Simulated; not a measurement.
# Charge state 0 of V_F (site 2) in CsCaF3 (Pm-3m), part 2 of 2

Aim: the structure, spin and electronic states of V_F (site 2) in CsCaF3 (Pm-3m) with charge 0. The model is a cell of 60 host atoms with 1 F taken out.

Plane-wave PAW DFT, PBEsol; relaxation and single points of a defect supercell.

So far: The structure; Relaxation, PBEsol.

### 3. Levels and charges at this geometry

Level of this step: plane-wave PAW DFT, PBEsol; single point of a neutral defect supercell on the structure relaxed with PBEsol.

Defect states can disperse in a cell of this size, so the energy is taken again at a 2×2×2 shifted mesh, on the relaxed structure. This run also reports how far each state near the gap is spread, and the spin density at the nuclei.

The sampling is now a 2×2×2 shifted mesh.

q0_M1.point/input.yaml

```yaml
crystal:
  checkpoint: "../q0_M1.relax.run"
  host: checkpoint
basis:
  ecutwfc: 420
  xc_grid: 2
hamiltonian:
  xc: pbesol
kpoints:
  mp_grid: { grid: [2, 2, 2], shift: [0.5, 0.5, 0.5] }
magnetization:
  spin_polarized: true
  initial_magnetization: 1
  spin_locking: { lock_magnetization: hard }
scf:
  occupations: { method: fermi_dirac, width: 0.01 }
  max_iter: 80
output:
  forces: true
  eigenvalues: true
  charged_corrections:
    epsilon: 2.41
    static_epsilon: 9.75
    defect_position: [0.666667, 0.416667, 0.5]
  eigenstates: { localisation: true }
  populations: true
  efg: {}
checkpoint:
  read: "../q0_M1.relax.run"
  write: "../q0_M1.point.run"
  compress: false
  write_wavefunctions: false
  write_every: 100000
```

The run is started by

```sh
$ dft run input.yaml --threads 4 --pin off --max-ram 7536MiB --backend cpu --events-out ev --progress --plain --runs-dir out
```

Numbers of over 12 decimals in the logs are rounded to 6 here.

The program printed:

```text
[...]
crystal.checkpoint: the structure is that of <dir>, a `relax` run, at its step 4: its result, under pbesol at a charge of 0 e; 59 atoms read, 0 with a starting moment; crystal.structure_sha256 for this input is
Cs: output.efg is read without spin–orbit coupling, which moves field gradients at and beside such atoms by some per cent and up to a factor of two; PAW files take it under magnetization.noncollinear and magnetization.spin_orbit
[...]
Crystal: 59 atoms, lattice volume = 1088.937 Å³
Basis set: ecut = 420 eV, 21293 PW (Γ), exchange–correlation on 144×180×128 points (8 copies of the dense FFT grid, shifted against one another)
Bands: 296, of which v1, the nominal top of the filled ones, is band 237 counted from 1 (236 counted from 0)
Symmetry: 1 space group operations
[...]
k-points: 4 of 8 (time reversal used)
[...]
Stability of the state it starts from, as read at its close in the collinear treatment: not read negative (Ritz values of 1 − χ₀K, real part plus size of imaginary part, from 1.1 to 1.6, by its mixing steps under no symmetry); [...]
Starting moments: Σ|m| = 1 μB on 59 of 59 sites; this step starts from the density that it was given
[...]
iter 1 solved again at ethr=1.06e-7 eV; its pass at ethr=3.10e-3 eV (dr2=5.03e-4 eV) is discarded
[...]
SCF iter   5: F=-116674.407691 eV  HF=-116674.407691 eV  |F-HF|=5.34e-9  |Δ(HF+E_count)|=   6.28e-7  Δρ=5.14e-7 (↑5.14e-7 ↓4.90e-7)  dr2=9.56e-9  dr2_m=1.72e-10  M=1.000 μB ∫|m|=1.013 μB  ethr=2.11e-11  ⟨swp⟩=7.1  Hψ=9341  notcnv=0
SCF 1 converged in 5 iterations: F = -116674.407691 eV  dr2 = 9.56e-9
[...]
SCF converged after 5 iterations
Magnetization: 1.0000 μB (237.0000 up, 236.0000 down)
Absolute magnetization: 1.0133 μB (∫|ρ↑−ρ↓|, with the PAW one-centre terms)
[...]
Per-site moments (μB) at R_I (Å): [(5.290408849481721e-5, 1.306338), (0.000388072, 1.305426), (0.000378109, 1.306407), [... 56 left out ...]
Free energy (F): -116674.407691 eV
[...]
Internal energy: -116674.407691 eV  (E = F + TS)
E sigma→0 (E₀):  -116674.407691 eV
Fermi energy:    8.844628 (↑ 9.262953, ↓ 6.036614) eV
[...]
--- Forces (eV/Å), atoms counted from 1 ---
  atom   1  Cs    -0.00043659     0.00071188     0.00049090
  atom   2  Cs     0.00022613     0.00066058     0.00025717
  [... 3 atoms left out ...]
  atom   6  Ca    -0.00067834     0.00046582    -0.00170831
  [... 2 atoms left out ...]
  atom   9  F      0.00061461    -0.00047780    -0.00026320
  [... 1 atom left out ...]
  atom  11  F      0.00063341    -0.00059910     0.00108766
  [... 9 atoms left out ...]
  atom  21  Ca     0.00031691     0.00046046     0.00104510
  [... 2 atoms left out ...]
  atom  24  F      0.00030834    -0.00041437    -0.00026797
  [... 1 atom left out ...]
  atom  26  F      0.00129927    -0.00228552    -0.00032952
  [... 10 atoms left out ...]
  atom  37  F     -0.00038921    -0.00005916    -0.00140787
  [... 3 atoms left out ...]
  atom  41  F     -0.00015996     0.00173363    -0.00138451
  [... 10 atoms left out ...]
  atom  52  F     -0.00082590     0.00046460     0.00110811
  [... 3 atoms left out ...]
  atom  56  F     -0.00074276     0.00184104    -0.00089785
  [... 3 atoms left out ...]
  max |Σ_I F_I| component: 3.69e-6 eV/Å
--- PAW observables at the nuclei: V_zz in 10²¹ V/m², potentials from the cell's mean, atoms counted from 1 ---
  [... 10 lines on atoms farther from the defect left out ...]
  atom   6  Ca V_zz =    +2.215968   η = 0.0382   by run symmetry: allowed
            electrostatic potential = -2214.949857 V   contact ρ = 41138.315662 e/Å³   contact ρ_s (e/Å³): all electrons +1.489082, valence +1.522543
  [... 4 lines on atoms farther from the defect left out ...]
  atom   9  F  V_zz =    +1.369574   η = 0.1259   by run symmetry: allowed
[...]
atom  11  F  V_zz =    +1.388475   η = 0.1398   by run symmetry: allowed
[...]
atom  21  Ca V_zz =    +2.222014   η = 0.0363   by run symmetry: allowed
[...]
atom  24  F  V_zz =    +1.368714   η = 0.1284   by run symmetry: allowed
[...]
atom  26  F  V_zz =    +1.388475   η = 0.1420   by run symmetry: allowed
[...]
atom  37  F  V_zz =    +1.370132   η = 0.1284   by run symmetry: allowed
[...]
atom  41  F  V_zz =    +1.389217   η = 0.1398   by run symmetry: allowed
[...]
atom  52  F  V_zz =    +1.369017   η = 0.1276   by run symmetry: allowed
[...]
atom  56  F  V_zz =    +1.387724   η = 0.1405   by run symmetry: allowed
[...]
--- Band table (eV; the first three rows and the last of 8) ---
[...]
[... further k-points left out ...]
--- Löwdin populations: 59 sites ---
  site symbol       q [e]    m [muB]
     0     Cs      8.1130     0.0018
     1     Cs      8.1142     0.0035
  [... 3 atoms left out ...]
     5     Ca      8.3734     0.1457
  [... 2 atoms left out ...]
     8      F      7.7697     0.0043
  [... 1 atom left out ...]
    10      F      7.7697     0.0043
  [... 9 atoms left out ...]
    20     Ca      8.3735     0.1457
  [... 2 atoms left out ...]
    23      F      7.7696     0.0043
  [... 1 atom left out ...]
    25      F      7.7697     0.0043
  [... 10 atoms left out ...]
    36      F      7.7696     0.0043
  [... 3 atoms left out ...]
    40      F      7.7697     0.0043
  [... 10 atoms left out ...]
    51      F      7.7696     0.0043
  [... 3 atoms left out ...]
    55      F      7.7697     0.0043
  [... 3 atoms left out ...]
  spilling = 0.008933 (of n_electrons = 473.000000)
```

It took 3 min on 4 threads of Arm Neoverse V2, shared host; peak memory 6 GiB; 11 min of CPU time.

The column dr2 measures how far the density is from self-consistency, as an energy; F and HF (Harris–Foulkes) agree once it is small.

Under PBEsol at a 2×2×2 shifted mesh the largest force component on this structure is 0.00 eV/Å.

From eigenstates.tsv, first k-point; energies on the run's zero. The participation number counts the atoms that a state is spread over, of 59; bands count from 0.

```tsv
spin	band	energy (eV)	occupation	participation	largest share on	share
down	230	2.554	1.00	30.1	F14	0.06
down	231	2.568	1.00	27.4	F29	0.06
down	232	2.584	1.00	24.4	F59	0.06
down	233	2.588	1.00	26.1	F59	0.06
down	234	2.594	1.00	28.2	F40	0.05
down	235	2.602	1.00	26.5	F56	0.05
down	236	9.496	0.00	9.5	Ca6	0.20
down	237	10.501	0.00	52.6	F39	0.03
down	238	10.883	0.00	42.2	Ca6	0.05
down	239	11.059	0.00	24.6	Ca6	0.09
down	240	11.128	0.00	35.0	Ca6	0.08
up	231	2.567	1.00	26.3	F29	0.07
up	232	2.583	1.00	23.9	F59	0.06
up	233	2.586	1.00	26.1	F59	0.06
up	234	2.593	1.00	28.2	F40	0.05
up	235	2.601	1.00	26.5	F56	0.05
up	236	8.224	1.00	6.8	Ca6	0.25
up	237	10.393	0.00	45.7	Ca6	0.04
up	238	10.625	0.00	14.9	Ca6	0.14
up	239	10.761	0.00	19.0	Ca6	0.12
up	240	10.979	0.00	48.5	Ca6	0.04
up	241	11.136	0.00	42.5	Cs3	0.04
```

Under PBEsol at the first k-point of a 2×2×2 shifted mesh, the highest filled state is spin up, spread over 7 of 59 atoms, and the lowest empty one, 1.27 eV above it, is spin down, spread over 10 of 59 atoms.

Valence electrons by atom (Löwdin), nearest atoms first, with the excess over far atoms of the same element, which can also hold differences between inequivalent host sites (the log counts sites from 0):

```tsv
atom	distance from the centre (Å)	electrons	excess
Ca21	2.26	8.373	0.114
Ca6	2.27	8.373	0.114
F52	3.18	7.770	0.003
F26	3.18	7.770	0.003
F37	3.18	7.770	0.003
F11	3.19	7.770	0.003
F41	3.19	7.770	0.003
F56	3.19	7.770	0.003
```

The atoms' spheres hold 0.16 of the 1 μB, none over 0.03 μB.

Isotropic hyperfine couplings from the contact spin densities (Fermi contact term with core polarisation, no dipolar part), the largest:

```tsv
atom	isotope	distance from the centre (Å)	contact spin density (e/Å³)	A (MHz)
Cs45	133Cs	3.23	2.15	188.5
Cs17	133Cs	3.23	2.15	188.5
Cs18	133Cs	3.23	2.15	187.7
Cs47	133Cs	3.23	2.13	186.7
F15	19F	4.49	0.181	113.1
Ca6	43Ca	2.27	1.49	-66.5
Ca21	43Ca	2.26	1.49	-66.4
F24	19F	3.19	0.0710	44.3
F52	19F	3.18	0.0710	44.2
F26	19F	3.18	0.0709	44.2
```

From the caveats of place-levels on the PBEsol run of this state at a 2×2×2 shifted mesh, each cut to its opening words:

- charge 0 (1 μB): flagged: stability check not made

### 4. Outcome

| Property | Result |
| --- | --- |
| charge | 0 |
| total moment | 1.00 μB, locked in the input |
| energy gained in the first finished relaxation of this state as set up | 0.36 eV, from the randomly displaced start |
| largest displacement from the ideal sites | 0.05 Å |
| atoms nearest to the centre | Ca 2.26, Ca 2.27, F 3.18, F 3.18, F 3.18, F 3.19, F 3.19, F 3.19, F 3.19, F 3.19, Cs 3.23, Cs 3.23, Cs 3.23, Cs 3.23 Å |
| highest filled state at the first k-point | spin up, spread over 7 of 59 atoms |
| lowest empty state at the first k-point | 1.27 eV above it, spin down, spread over 10 of 59 atoms |
| largest contact hyperfine coupling | 188 MHz (133Cs, Cs45) |

In words: At charge 0 the cell relaxes by 0.36 eV from its start (a figure that depends in part on that start) in its first finished relaxation; after the last one (PBEsol) atoms stand up to 0.05 Å from the ideal sites; at the first k-point the highest filled state is spread over 7 of 59 atoms and the lowest empty one lies 1.27 eV above it. place-levels (PBEsol) holds charge 0 at 1 μB, and puts (+1/0) at 5.48 eV and (0/−1) at 6.86 eV above the valence top, with a gap of 7.10 eV. The energy fell by 0.361 eV from the randomly displaced start; against the sites as typed, Cs45 ends farthest off, by 0.05 Å, once the mean shift is taken out. Limits: the images are only 9.0 Å apart; PBEsol makes the gap too small and tends to spread out bound carriers; spin–orbit coupling, which can matter with heavy atoms, is left out.

[Logs are printed without paths, hosts, clocks, repeated set-up lines and the standing remarks that a program may print on its own settings, such as how far it seeks lower states.]

[Hosts, paths, dates, database ids (printed as entryN), source tags and the programs' standing remarks are cut or masked in the printed files.]

[A defect's name tells the site on which it was built; relaxed atoms can leave that site.]

[For some hosts the program warned that the k-mesh of the response run may be too coarse for force constants and the static dielectric constant; such warnings are not shown here.]
